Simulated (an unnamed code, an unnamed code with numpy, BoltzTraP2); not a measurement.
# Strain and the band edges of CaO, part 2 of 2

Aim: how do the band edges of CaO move and split under small strains? The cell was relaxed beforehand at this level; its volume lies 6.2 % under that of the starting entry.

unnamed code; DFT LDA, scalar-relativistic, plane waves, PAW.

So far. Step 5 (Strained cell: uniform, -0.5 %): The pressure is 1.61 GPa. Step 5 (Strained cell: uniform, -0.5 %): The run ends at a pressure of 1.61 GPa.

## (8) Strained cell: along z, +0.5 %

A stretch along z gives the potentials and stresses for that axis.

The cell differs from the one that the last finished run ended in (a 3.889 → 3.909 Å, c 4.683 → 4.707 Å; other edges change by under 0.2 %).

Input file input.yaml:

```yaml
crystal:
  lattice:
    - [3.9086417119, 0.0, 0.0]
    - [-1.9543208559, 3.3849830168, 0.0]
    - [0.0, 0.0, 4.7069053433]
  atoms:
    - { symbol: Ca, position: [0.3333333333, 0.6666666667, 0.75] }
    - { symbol: Ca, position: [0.6666666667, 0.3333333333, 0.25] }
    - { symbol: O, position: [0.3333333333, 0.6666666667, 0.25] }
    - { symbol: O, position: [0.6666666667, 0.3333333333, 0.75] }
kpoints:
  mp_grid: { grid: [6, 6, 4] }
hamiltonian:
  xc: lda
scf:
  occupations: { method: gaussian, width: 0.01 }
  n_extra_bands: 7
output:
  forces: true
  stress: true
  eigenvalues: true
  eigenstates:
    kpoints: [[0.0, 0.0, 0.0], [0.333333333, 0.333333333, 0.0], [0.0, 0.0, 0.0]]
  write_potential: true
  volumetric_format: npy
```

Command:

```
> dft run input.yaml --threads 2 --pin off --max-ram 5120MiB --backend cpu --events-out ev --progress --plain --runs-dir out
```

Numbers of over 12 decimals in the logs are rounded to 6 here.

Output:

```text
[...]
Crystal: 4 atoms, lattice volume = 62.276 Å³
Basis set: ecut = 420 eV, 1239 PW (Γ)
Bands: 23, of which v1, the nominal top of the filled ones, is band 16 counted from 1 (15 counted from 0)
Symmetry: 24 space group operations
[...]
k-points: 21 of 144
[...]
k-point 0: bands = [... 12 lower, 4.7088, 4.7088, 4.9050, 5.9796, 9.2018, 12.1524, 12.1524, 13.8536, ... 3 higher]
  k-point 1: bands = [... 12 lower, 4.6334, 4.6462, 4.6462, 5.1162, 9.7947, 12.7405, 12.7567, 12.7567, ... 3 higher]
  k-point 2: bands = [... 12 lower, 4.5761, 4.5761, 4.5761, 4.5761, 11.0357, 11.0357, 13.9491, 13.9491, ... 3 higher]
  k-point 20: bands = [... 12 lower, 4.9753, 4.9753, 5.0393, 5.0393, 10.6627, 10.6627, 13.5802, 13.5802, ... 3 higher]
[key lines of the parts left out:]
SCF converged after 7 iterations
Free energy (F): -4662.833991 eV
Fermi energy:    7.590667 eV
P = ⅓ Tr σ = -0.5477 GPa (-5.477 kbar)
```

Elapsed: 1.1 s, on 2 threads of Arm Neoverse V2, shared host; peak memory 0.29 GiB.

From the run's Fermi level; bands 1 to 16 are filled. Levels at the listed points:

| k1 | k2 | k3 | band 14 (eV) | band 15 (eV) | band 16 (eV) | band 17 (eV) | band 18 (eV) | band 19 (eV) |
| --- | --- | --- | --- | --- | --- | --- | --- | --- |
| 0 | 0 | 0 | -2.882 | -2.686 | -1.611 | 1.611 | 4.562 | 4.562 |
| 0.3333 | 0.3333 | 0 | -2.354 | -2.354 | -1.875 | 2.271 | 2.327 | 5.756 |
| 0 | 0 | 0 | -2.882 | -2.686 | -1.611 | 1.611 | 4.562 | 4.562 |

At this level the gap is 3.22 eV on the k-mesh of the self-consistent run, which can miss the band edges.

## (9) Strained cell: along z, -0.5 %

The same strain reversed: the difference of the two runs gives the linear term.

The cell differs from the one that the last finished run ended in (c 4.707 → 4.660 Å).

Edit input.yaml of step 8 so:

```diff
@@ -4,3 +4,3 @@
     - [-1.9543208559, 3.3849830168, 0.0]
-    - [0.0, 0.0, 4.7069053433]
+    - [0.0, 0.0, 4.6600704642]
   atoms:
```

Output:

```text
[...]
Crystal: 4 atoms, lattice volume = 61.656 Å³
Basis set: ecut = 420 eV, 1215 PW (Γ)
Bands: 23, of which v1, the nominal top of the filled ones, is band 16 counted from 1 (15 counted from 0)
Symmetry: 24 space group operations
[...]
k-points: 21 of 144
[...]
k-point 0: bands = [... 12 lower, 4.8007, 4.8007, 5.0568, 6.1012, 9.3188, 12.2535, 12.2535, 14.0994, ... 3 higher]
  k-point 1: bands = [... 12 lower, 4.7146, 4.7316, 4.7316, 5.2097, 9.9004, 12.8834, 12.8834, 12.8915, ... 3 higher]
  k-point 2: bands = [... 12 lower, 4.6539, 4.6539, 4.6539, 4.6539, 11.1494, 11.1494, 14.1158, 14.1158, ... 3 higher]
  k-point 20: bands = [... 12 lower, 5.0527, 5.0527, 5.1179, 5.1179, 10.7897, 10.7897, 13.7535, 13.7535, ... 3 higher]
[key lines of the parts left out:]
SCF converged after 7 iterations
Free energy (F): -4662.833849 eV
Fermi energy:    7.709995 eV
P = ⅓ Tr σ = 0.5790 GPa (5.790 kbar)
```

The job ended after 1.1 s (2 threads; peak memory 0.29 GiB; 2 s of CPU time).

From the run's Fermi level; bands 1 to 16 are filled. Levels at the listed points:

| k1 | k2 | k3 | band 14 (eV) | band 15 (eV) | band 16 (eV) | band 17 (eV) | band 18 (eV) | band 19 (eV) |
| --- | --- | --- | --- | --- | --- | --- | --- | --- |
| 0 | 0 | 0 | -2.909 | -2.653 | -1.609 | 1.609 | 4.543 | 4.543 |
| 0.3333 | 0.3333 | 0 | -2.336 | -2.336 | -1.898 | 2.267 | 2.295 | 5.815 |
| 0 | 0 | 0 | -2.909 | -2.653 | -1.609 | 1.609 | 4.543 | 4.543 |

The run ends at a pressure of 0.58 GPa.

## (10) Deformation potentials

Levels of different cells share no zero. Differences between bands need none; single edges are taken against the potential at the nuclei and a deep semicore band.

This step: DFT LDA, scalar-relativistic, plane waves, PAW (unnamed code with numpy post-processing).

Numbers from this step:

```yaml
conduction_volume_potential: 0.796 eV, from the deepest semicore band
valence_volume_potential: 4.179 eV, from the deepest semicore band
longitudinal_constants: 135.1, 135.1, 232.5 GPa, along x, y and z of the run's Cartesian frame, ions relaxed
modulus_for_uniform_scaling_voigt: 103.4 GPa
bulk_modulus: 102.6 GPa
volume_deformation_potential_of_the_gap: -3.383 eV, dE_gap/dlnV
pressure_coefficient_of_the_gap: 36.1 meV/GPa
```

Central differences at +-0.005; hydro per unit volume strain; mean over a degenerate set; potential at the nuclei: smooth potential under a Gaussian of 0.2 Å, mean over atoms; neither reference gives absolute potentials. Deformation, by row:

| strain | band | point | kx (Å⁻¹) | ky (Å⁻¹) | kz (Å⁻¹) | dE/d(strain), from the electrostatic potential at the nuclei (eV) | the same from the deepest semicore band (eV) | lowest branch less the mean (eV) | highest branch less the mean (eV) |
| --- | --- | --- | --- | --- | --- | --- | --- | --- | --- |
| hydro | conduction | Γ | 0 | 0 | 0 | -0.472 | 0.796 | - | - |
| hydro | conduction | K | -1.072 | 0 | 0 | 3.214 | 4.482 | - | - |
| hydro | valence | Γ | 0 | 0 | 0 | 2.911 | 4.179 | - | - |
| xx | conduction | Γ | 0 | 0 | 0 | -1.481 | -0.142 | - | - |
| xx | conduction | K | -1.072 | 0 | 0 | 3.958 | 5.298 | - | - |
| xx | valence | Γ | 0 | 0 | 0 | 3.795 | 5.135 | - | - |
| zz | conduction | Γ | 0 | 0 | 0 | 1.549 | 2.673 | - | - |
| zz | conduction | K | -1.072 | 0 | 0 | 1.727 | 2.852 | - | - |
| zz | valence | Γ | 0 | 0 | 0 | 1.085 | 2.209 | - | - |

One per cent more volume, by uniform scaling, moves the gap of 3.22 eV by -34 meV.

## (11) Results

* conduction volume potential: 0.796 eV, from the deepest semicore band
* valence volume potential: 4.179 eV, from the deepest semicore band
* longitudinal constants: 135.1, 135.1, 232.5 GPa, along x, y and z of the run's Cartesian frame, ions relaxed
* modulus for uniform scaling (Voigt): 103.4 GPa
* bulk modulus: 102.6 GPa
* volume deformation potential of the gap: -3.383 eV, dE_gap/dlnV
* pressure coefficient of the gap: 36.1 meV/GPa

**Reading.** The gap changes by -3.38 eV per unit of uniform volume strain, and by 36 meV per GPa of hydrostatic pressure. Uniform shrinking of the cell opens the gap. Pressure strains the axes unevenly, so the pressure coefficient follows from the strain along each axis and is not the volume potential over the bulk modulus. Differences between bands need no reference. Shifts of a single edge depend on the reference, and neither one used here is absolute. Heavy hole masses rest on level differences of a few meV, which the changing plane-wave count disturbs at this cutoff; they can be off by a quarter. Below cubic symmetry pressure strains the axes unequally, so the pressure coefficient is built from the potentials along the axes and differs from −a/B.

[Launcher and loader lines and one remark on files are left out of these logs.]

[Logs are printed without paths, hosts, clocks, repeated set-up lines and the standing remarks that a program may print on its own settings, such as how far it seeks lower states.]

[Hosts, paths, dates, database ids (printed as entryN), source tags and the programs' standing remarks are cut or masked in the printed files.]
